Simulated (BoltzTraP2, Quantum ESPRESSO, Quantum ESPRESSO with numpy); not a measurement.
# Strain and the band edges of LiF (Griceite), part 2 of 2

Aim: how do the band edges of LiF (Griceite) move and split under small strains?

Quantum ESPRESSO 7.5; DFT LDA, scalar-relativistic, plane waves, PseudoDojo norm-conserving pseudopotentials.

So far. Step 6 (Ground state of the strained cell: uniform, -1 %): The run ends at a pressure of -4.81 GPa. Step 8 (Ground state of the strained cell: along z, +1 %): The run ends at a pressure of -7.20 GPa.

## Step 10: Ground state of the strained cell: along z, -1 %

The opposite sign, so that central differences cancel the even orders.

The cell differs from the one that the last finished run ended in (a 2.863 → 2.834 Å, b 2.863 → 2.834 Å, α 60.2 → 59.8°, β 60.2 → 59.8°, γ 59.7 → 60.3°).

scf.in reads:

```
&control
   calculation = 'scf'
   prefix = 'x'
   outdir = './tmp'
   pseudo_dir = './pseudo'
   tprnfor = .true.
   tstress = .true.
/
&system
   ibrav = 0
   nat = 2
   ntyp = 2
   ecutwfc = 84.0
   occupations = 'fixed'
   nbnd = 7
/
&electrons
   conv_thr = 1.0d-10
   mixing_beta = 0.7
   electron_maxstep = 100
/
ATOMIC_SPECIES
 Li      6.9400  Li.upf
 F      18.9984  F.upf
CELL_PARAMETERS angstrom
     0.000000000    2.014000000    1.993860000
     2.014000000    0.000000000    1.993860000
     2.014000000    2.014000000    0.000000000
ATOMIC_POSITIONS crystal
 Li     0.000000000   0.000000000   0.000000000
 F      0.500000000   0.500000000   0.500000000
K_POINTS automatic
 8 8 8 0 0 0
```

Command:

```console
$ OMP_NUM_THREADS=1 mpirun -n 8 pw.x -nk 8 -in scf.in > scf.out
```

Output:

```text
[banner, memory and clock lines left out]
Program PWSCF v.7.5

     Message from routine setup:
     using ibrav=0 with symmetry is DISCOURAGED, use correct ibrav instead

     G-vector sticks info

     bravais-lattice index     =            0
     lattice parameter (alat)  =       5.3555  a.u.
     unit-cell volume          =     109.1541 (a.u.)^3
     number of atoms/cell      =            2
     number of atomic types    =            2
     number of electrons       =        10.00
[...]
atom    2 type  2   force =     0.00000000    0.00000000    0.00000000

     Total force =     0.000000     Total SCF correction =     0.000000

     Computing stress (Cartesian axis) and pressure

          total   stress  (Ry/bohr**3)                   (kbar)     P=      -60.57
  -0.00042642   0.00000000  -0.00000000          -62.73        0.00       -0.00
   0.00000000  -0.00042642  -0.00000000            0.00      -62.73       -0.00
  -0.00000000  -0.00000000  -0.00038236           -0.00       -0.00      -56.25

     XML data file, charge density, pseudopotentials, collected wavefunctions
[key lines of the parts left out:]
!    total energy              =     -63.66124939 Ry
convergence has been achieved in   8 iterations
```

Wall time 1.4 s (8 MPI ranks of Arm Neoverse V2, shared host); peak memory 0.39 GiB; 11 s of CPU time.

The run ends at a pressure of -6.06 GPa.

## Step 11: Strained cell: along z, -1 %

bands.in reads:

```
&control
  verbosity = 'high'
   calculation = 'bands'
   prefix = 'x'
   outdir = './tmp'
   pseudo_dir = './pseudo'
/
&system
  nbnd = 11
   ibrav = 0
   nat = 2
   ntyp = 2
   ecutwfc = 84.0
   occupations = 'fixed'
/
&electrons
  diago_full_acc = .true.
  diago_thr_init = 1.0d-9
   conv_thr = 1.0d-10
   mixing_beta = 0.7
   electron_maxstep = 100
/
ATOMIC_SPECIES
 Li      6.9400  Li.upf
 F      18.9984  F.upf
CELL_PARAMETERS angstrom
     0.000000000    2.014000000    1.993860000
     2.014000000    0.000000000    1.993860000
     2.014000000    2.014000000    0.000000000
ATOMIC_POSITIONS crystal
 Li     0.000000000   0.000000000   0.000000000
 F      0.500000000   0.500000000   0.500000000
K_POINTS crystal
 7
   0.000000000  0.000000000  0.000000000 1
   0.000000000 -0.053263650  0.053263650 1
  -0.053263650  0.000000000  0.053263650 1
  -0.053263650  0.053263650  0.000000000 1
  -0.053263650 -0.106527300 -0.053263650 1
  -0.053263650 -0.053263650 -0.106527300 1
  -0.106527300 -0.053263650 -0.053263650 1
```

Command:

```console
$ OMP_NUM_THREADS=1 mpirun -n 8 pw.x -nk 8 -in bands.in > bands.out
```

Output:

```text
[banner, memory and clock lines left out]
Program PWSCF v.7.5

     Atomic positions and unit cell read from directory:
     ./tmp/x.save/

     Message from routine setup:
     using ibrav=0 with symmetry is DISCOURAGED, use correct ibrav instead

     Message from routine divide_et_impera:
     suboptimal parallelization: some nodes have no k-points

     G-vector sticks info

     bravais-lattice index     =            0
     lattice parameter (alat)  =       5.3555  a.u.
     unit-cell volume          =     109.1541 (a.u.)^3
     number of atoms/cell      =            2
[...]
23.5867  24.8955  25.3186

          k = 0.0750 0.0000-0.0757 (  1421 PWs)   bands (ev):

   -39.0731 -18.9245   0.3698   0.5285   0.5793   9.7588  22.0869  22.7124
    23.5867  24.8955  25.3186

          k = 0.0750-0.0750-0.0000 (  1421 PWs)   bands (ev):

   -39.0732 -18.9244   0.3849   0.5019   0.5895   9.7571  22.1863  22.7047
    23.4556  24.8504  25.4416

     [... levels at further points cut ...]
          k = 0.0000-0.0750-0.0757 (  1421 PWs)   bands (ev):

   -39.0731 -18.9245   0.3698   0.5285   0.5793   9.7588  22.0869  22.7124
    23.5867  24.8955  25.3186

     XML data file, pseudopotentials, collected wavefunctions
```

The job ended after 0.79 s (8 MPI ranks; peak memory 0.39 GiB; 5.5 s of CPU time).

From the highest filled level of the list; bands 1 to 5 are filled. Levels at the listed points:

```tsv
k1	k2	k3	band 3 (eV)	band 4 (eV)	band 5 (eV)	band 6 (eV)	band 7 (eV)	band 8 (eV)
0	0	0	-0.026	-2.00e-4	-2.00e-4	8.946	23.54	23.54
0	-0.0533	0.0533	-0.2197	-0.061	-0.0102	9.169	21.5	22.12
-0.0533	0	0.0533	-0.2197	-0.061	-0.0102	9.169	21.5	22.12
-0.0533	0.0533	0	-0.2046	-0.0876	0	9.168	21.6	22.12
-0.0533	-0.1065	-0.0533	-0.2197	-0.061	-0.0102	9.169	21.5	22.12
-0.0533	-0.0533	-0.1065	-0.2046	-0.0876	0	9.168	21.6	22.12
-0.1065	-0.0533	-0.0533	-0.2197	-0.061	-0.0102	9.169	21.5	22.12
```

## Step 12: Ground state of the strained cell: shear along [111], +1 %

A shear along [111] gives the trigonal potential and C44.

The cell differs from the one that the last finished run ended in (a 2.834 → 2.877 Å, b 2.834 → 2.877 Å, c 2.848 → 2.877 Å, α 59.8 → 58.7°, β 59.8 → 58.7°, γ 60.3 → 58.7°).

scf.in: that of step 10 with these lines changed.

```diff
@@ -25,5 +25,5 @@
 CELL_PARAMETERS angstrom
-     0.000000000    2.014000000    1.993860000
-     2.014000000    0.000000000    1.993860000
-     2.014000000    2.014000000    0.000000000
+     0.040280000    2.034140000    2.034140000
+     2.034140000    0.040280000    2.034140000
+     2.034140000    2.034140000    0.040280000
 ATOMIC_POSITIONS crystal
```

Command:

```console
$ OMP_NUM_THREADS=1 mpirun -n 8 pw.x -nk 8 -in scf.in > scf.out
```

Output:

```text
[banner, memory and clock lines left out]
Program PWSCF v.7.5

     Message from routine setup:
     using ibrav=0 with symmetry is DISCOURAGED, use correct ibrav instead

     G-vector sticks info

     bravais-lattice index     =            0
     lattice parameter (alat)  =       5.4367  a.u.
     unit-cell volume          =     110.2238 (a.u.)^3
     number of atoms/cell      =            2
     number of atomic types    =            2
     number of electrons       =        10.00
[...]
atom    2 type  2   force =     0.00000000    0.00000000   -0.00000000

     Total force =     0.000000     Total SCF correction =     0.000000

     Computing stress (Cartesian axis) and pressure

          total   stress  (Ry/bohr**3)                   (kbar)     P=      -66.31
  -0.00045079  -0.00008593  -0.00008593          -66.31      -12.64      -12.64
  -0.00008593  -0.00045079  -0.00008593          -12.64      -66.31      -12.64
  -0.00008593  -0.00008593  -0.00045079          -12.64      -12.64      -66.31

     XML data file, charge density, pseudopotentials, collected wavefunctions
[key lines of the parts left out:]
!    total energy              =     -63.66052525 Ry
convergence has been achieved in   8 iterations
```

The job ended after 1.5 s (8 MPI ranks; peak memory 0.39 GiB; 11 s of CPU time).

The run ends at a pressure of -6.63 GPa.

## Step 13: Strained cell: shear along [111], +1 %

bands.in: that of step 11 with these lines changed.

```diff
@@ -26,5 +26,5 @@
 CELL_PARAMETERS angstrom
-     0.000000000    2.014000000    1.993860000
-     2.014000000    0.000000000    1.993860000
-     2.014000000    2.014000000    0.000000000
+     0.040280000    2.034140000    2.034140000
+     2.034140000    0.040280000    2.034140000
+     2.034140000    2.034140000    0.040280000
 ATOMIC_POSITIONS crystal
```

Command:

```console
$ OMP_NUM_THREADS=1 mpirun -n 8 pw.x -nk 8 -in bands.in > bands.out
```

Output:

```text
[banner, memory and clock lines left out]
Program PWSCF v.7.5

     Atomic positions and unit cell read from directory:
     ./tmp/x.save/

     Message from routine setup:
     using ibrav=0 with symmetry is DISCOURAGED, use correct ibrav instead

     Message from routine divide_et_impera:
     suboptimal parallelization: some nodes have no k-points

     G-vector sticks info

     bravais-lattice index     =            0
     lattice parameter (alat)  =       5.4367  a.u.
     unit-cell volume          =     110.2238 (a.u.)^3
     number of atoms/cell      =            2
[...]
23.1609  24.3721  25.0721

          k = 0.0769-0.0000-0.0769 (  1429 PWs)   bands (ev):

   -39.1747 -18.9730   0.3491   0.3753   0.5270   9.5917  22.1732  22.5317
    23.1609  24.3721  25.0721

          k = 0.0769-0.0769 0.0000 (  1429 PWs)   bands (ev):

   -39.1747 -18.9730   0.3491   0.3753   0.5270   9.5917  22.1732  22.5317
    23.1609  24.3721  25.0721

     [... levels at further points cut ...]
          k = 0.0015-0.0753-0.0753 (  1427 PWs)   bands (ev):

   -39.1750 -18.9764   0.2281   0.4725   0.5634   9.5895  21.6053  22.6300
    23.4764  25.0448  25.2725

     XML data file, pseudopotentials, collected wavefunctions
```

Wall time 0.78 s (8 MPI ranks); peak memory 0.39 GiB.

From the highest filled level of the list; bands 1 to 5 are filled. Levels at the listed points:

```tsv
k1	k2	k3	band 3 (eV)	band 4 (eV)	band 5 (eV)	band 6 (eV)	band 7 (eV)	band 8 (eV)
0	0	0	-0.1698	-1.00e-4	-1.00e-4	8.805	23.15	23.29
0	-0.0533	0.0533	-0.2143	-0.188	-0.0364	9.028	21.61	21.97
-0.0533	0	0.0533	-0.2143	-0.188	-0.0364	9.028	21.61	21.97
-0.0533	0.0533	0	-0.2143	-0.188	-0.0364	9.028	21.61	21.97
-0.0533	-0.1065	-0.0533	-0.3352	-0.0909	0	9.026	21.04	22.07
-0.0533	-0.0533	-0.1065	-0.3352	-0.0909	0	9.026	21.04	22.07
-0.1065	-0.0533	-0.0533	-0.3352	-0.0909	0	9.026	21.04	22.07
```

## Step 14: Ground state of the strained cell: shear along [111], -1 %

The same strain reversed: the difference of the two runs gives the linear term.

The cell differs from the one that the last finished run ended in (a 2.877 → 2.820 Å, b 2.877 → 2.820 Å, c 2.877 → 2.820 Å, α 58.7 → 61.3°, β 58.7 → 61.3°, γ 58.7 → 61.3°).

scf.in: that of step 12 with these lines changed.

```diff
@@ -25,5 +25,5 @@
 CELL_PARAMETERS angstrom
-     0.040280000    2.034140000    2.034140000
-     2.034140000    0.040280000    2.034140000
-     2.034140000    2.034140000    0.040280000
+    -0.040280000    1.993860000    1.993860000
+     1.993860000   -0.040280000    1.993860000
+     1.993860000    1.993860000   -0.040280000
 ATOMIC_POSITIONS crystal
```

Command:

```console
$ OMP_NUM_THREADS=1 mpirun -n 8 pw.x -nk 8 -in scf.in > scf.out
```

Output:

```text
[banner, memory and clock lines left out]
Program PWSCF v.7.5

     Message from routine setup:
     using ibrav=0 with symmetry is DISCOURAGED, use correct ibrav instead

     G-vector sticks info

     bravais-lattice index     =            0
     lattice parameter (alat)  =       5.3291  a.u.
     unit-cell volume          =     110.2234 (a.u.)^3
     number of atoms/cell      =            2
     number of atomic types    =            2
     number of electrons       =        10.00
[...]
atom    2 type  2   force =     0.00000000    0.00000000    0.00000000

     Total force =     0.000000     Total SCF correction =     0.000000

     Computing stress (Cartesian axis) and pressure

          total   stress  (Ry/bohr**3)                   (kbar)     P=      -66.32
  -0.00045084   0.00007946   0.00007946          -66.32       11.69       11.69
   0.00007946  -0.00045084   0.00007946           11.69      -66.32       11.69
   0.00007946   0.00007946  -0.00045084           11.69       11.69      -66.32

     XML data file, charge density, pseudopotentials, collected wavefunctions
[key lines of the parts left out:]
!    total energy              =     -63.66053604 Ry
convergence has been achieved in   8 iterations
```

It took 1.5 s on 8 MPI ranks; peak memory 0.39 GiB; 11 s of CPU time.

The run ends at a pressure of -6.63 GPa.

## Step 15: Strained cell: shear along [111], -1 %

bands.in: that of step 13 with these lines changed.

```diff
@@ -26,5 +26,5 @@
 CELL_PARAMETERS angstrom
-     0.040280000    2.034140000    2.034140000
-     2.034140000    0.040280000    2.034140000
-     2.034140000    2.034140000    0.040280000
+    -0.040280000    1.993860000    1.993860000
+     1.993860000   -0.040280000    1.993860000
+     1.993860000    1.993860000   -0.040280000
 ATOMIC_POSITIONS crystal
```

Command:

```console
$ OMP_NUM_THREADS=1 mpirun -n 8 pw.x -nk 8 -in bands.in > bands.out
```

Output:

```text
[banner, memory and clock lines left out]
Program PWSCF v.7.5

     Atomic positions and unit cell read from directory:
     ./tmp/x.save/

     Message from routine setup:
     using ibrav=0 with symmetry is DISCOURAGED, use correct ibrav instead

     Message from routine divide_et_impera:
     suboptimal parallelization: some nodes have no k-points

     G-vector sticks info

     bravais-lattice index     =            0
     lattice parameter (alat)  =       5.3291  a.u.
     unit-cell volume          =     110.2234 (a.u.)^3
     number of atoms/cell      =            2
[...]
23.4263  24.9709  25.3396

          k = 0.0738 0.0000-0.0738 (  1432 PWs)   bands (ev):

   -39.1749 -18.9765   0.2604   0.4107   0.5927   9.5894  21.7259  22.4687
    23.4263  24.9709  25.3396

          k = 0.0738-0.0738-0.0000 (  1432 PWs)   bands (ev):

   -39.1749 -18.9765   0.2604   0.4107   0.5927   9.5894  21.7259  22.4687
    23.4263  24.9709  25.3396

     [... levels at further points cut ...]
          k =-0.0015-0.0753-0.0753 (  1430 PWs)   bands (ev):

   -39.1745 -18.9730   0.3072   0.4570   0.4869   9.5927  21.9723  22.7831
    23.2135  24.3776  25.0168

     XML data file, pseudopotentials, collected wavefunctions
```

It took 0.78 s on 8 MPI ranks; peak memory 0.39 GiB.

From the highest filled level of the list; bands 1 to 5 are filled. Levels at the listed points:

```tsv
k1	k2	k3	band 3 (eV)	band 4 (eV)	band 5 (eV)	band 6 (eV)	band 7 (eV)	band 8 (eV)
0	0	0	-0.1578	-0.1578	0	8.757	23.28	23.28
0	-0.0533	0.0533	-0.3514	-0.2011	-0.0191	8.978	21.11	21.86
-0.0533	0	0.0533	-0.3514	-0.2011	-0.0191	8.978	21.11	21.86
-0.0533	0.0533	0	-0.3514	-0.2011	-0.0191	8.978	21.11	21.86
-0.0533	-0.1065	-0.0533	-0.3046	-0.1548	-0.1249	8.981	21.36	22.17
-0.0533	-0.0533	-0.1065	-0.3046	-0.1548	-0.1249	8.981	21.36	22.17
-0.1065	-0.0533	-0.0533	-0.3046	-0.1548	-0.1249	8.981	21.36	22.17
```

## Step 16: Deformation potentials

Levels of different cells share no zero. Differences between bands need none; single edges are taken against the potential at the nuclei and a deep semicore band.

This step: DFT LDA, scalar-relativistic, plane waves, PseudoDojo norm-conserving pseudopotentials (Quantum ESPRESSO with numpy post-processing).

This step gave:

- bulk modulus: 57.4 GPa
- conduction volume potential: -6.634 eV, from the deepest semicore band
- valence volume potential: 2.363 eV, from the deepest semicore band
- C11: 96.5 GPa
- C12: 37.8 GPa
- C44: 60.8 GPa
- effective acoustic potentials: 6.63 eV, electrons, as the scattering model takes them: the volume part, with a shear part where a uniaxial potential or b and d were obtained; below cubic symmetry the r.m.s. over the strain directions that were run, each counted once
- volume deformation potential of the gap: -8.997 eV, dE_gap/dlnV
- pressure coefficient of the gap: 156.7 meV/GPa

Central differences at +-0.01; hydro per unit volume strain; trig: xy = yz = xz; mean over a degenerate set; potential at the nuclei: smooth potential under a Gaussian of 0.2 Å, mean over atoms; neither reference gives absolute potentials. Deformation, by row:

```tsv
strain	band	point	kx (Å⁻¹)	ky (Å⁻¹)	kz (Å⁻¹)	dE/d(strain), from the electrostatic potential at the nuclei (eV)	the same from the deepest semicore band (eV)	lowest branch less the mean (eV)	highest branch less the mean (eV)
hydro	conduction	Γ	0	0	0	-7.914	-6.634	-	-
hydro	valence	Γ-K 0.14	0	0.166	-0.166	1.082	2.363	-	-
zz	conduction	Γ	0	0	0	-7.906	-6.626	-	-
zz	valence	Γ-K 0.14	0	0.166	-0.166	1.427	2.706	-	-
zz	valence	Γ-K 0.14	0.166	-0.166	0	0.394	1.674	-	-
trig	conduction	Γ	0	0	0	-0.023	-0.016	-	-
trig	valence	Γ-K 0.14	0	0.166	-0.166	-3.285	-3.278	-	-
trig	valence	Γ-K 0.14	-0.166	0	-0.166	3.824	3.831	-	-
```

One per cent more volume, by uniform scaling, moves the gap of 8.86 eV by -90 meV.

## Step 17: Summary of results

```yaml
bulk_modulus: 57.4 GPa
conduction_volume_potential: -6.634 eV, from the deepest semicore band
valence_volume_potential: 2.363 eV, from the deepest semicore band
c11: 96.5 GPa
c12: 37.8 GPa
c44: 60.8 GPa
effective_acoustic_potentials: 6.63 eV, electrons, as the scattering model takes them: the volume part, with a shear part where a uniaxial potential or b and d were obtained; below cubic symmetry the r.m.s. over the strain directions that were run, each counted once
volume_deformation_potential_of_the_gap: -8.997 eV, dE_gap/dlnV
pressure_coefficient_of_the_gap: 156.7 meV/GPa
```

**Reading.** The gap changes by -9.00 eV per unit of uniform volume strain, and by 157 meV per GPa of hydrostatic pressure. Uniform shrinking of the cell opens the gap. Differences between bands need no reference. Shifts of a single edge depend on the reference, and neither one used here is absolute.

[Launcher and loader lines and one remark on files are left out of these logs.]

[Logs are printed without paths, hosts, clocks, repeated set-up lines and the standing remarks that a program may print on its own settings, such as how far it seeks lower states.]

[Hosts, paths, dates, database ids (printed as entryN), source tags and the programs' standing remarks are cut or masked in the printed files.]
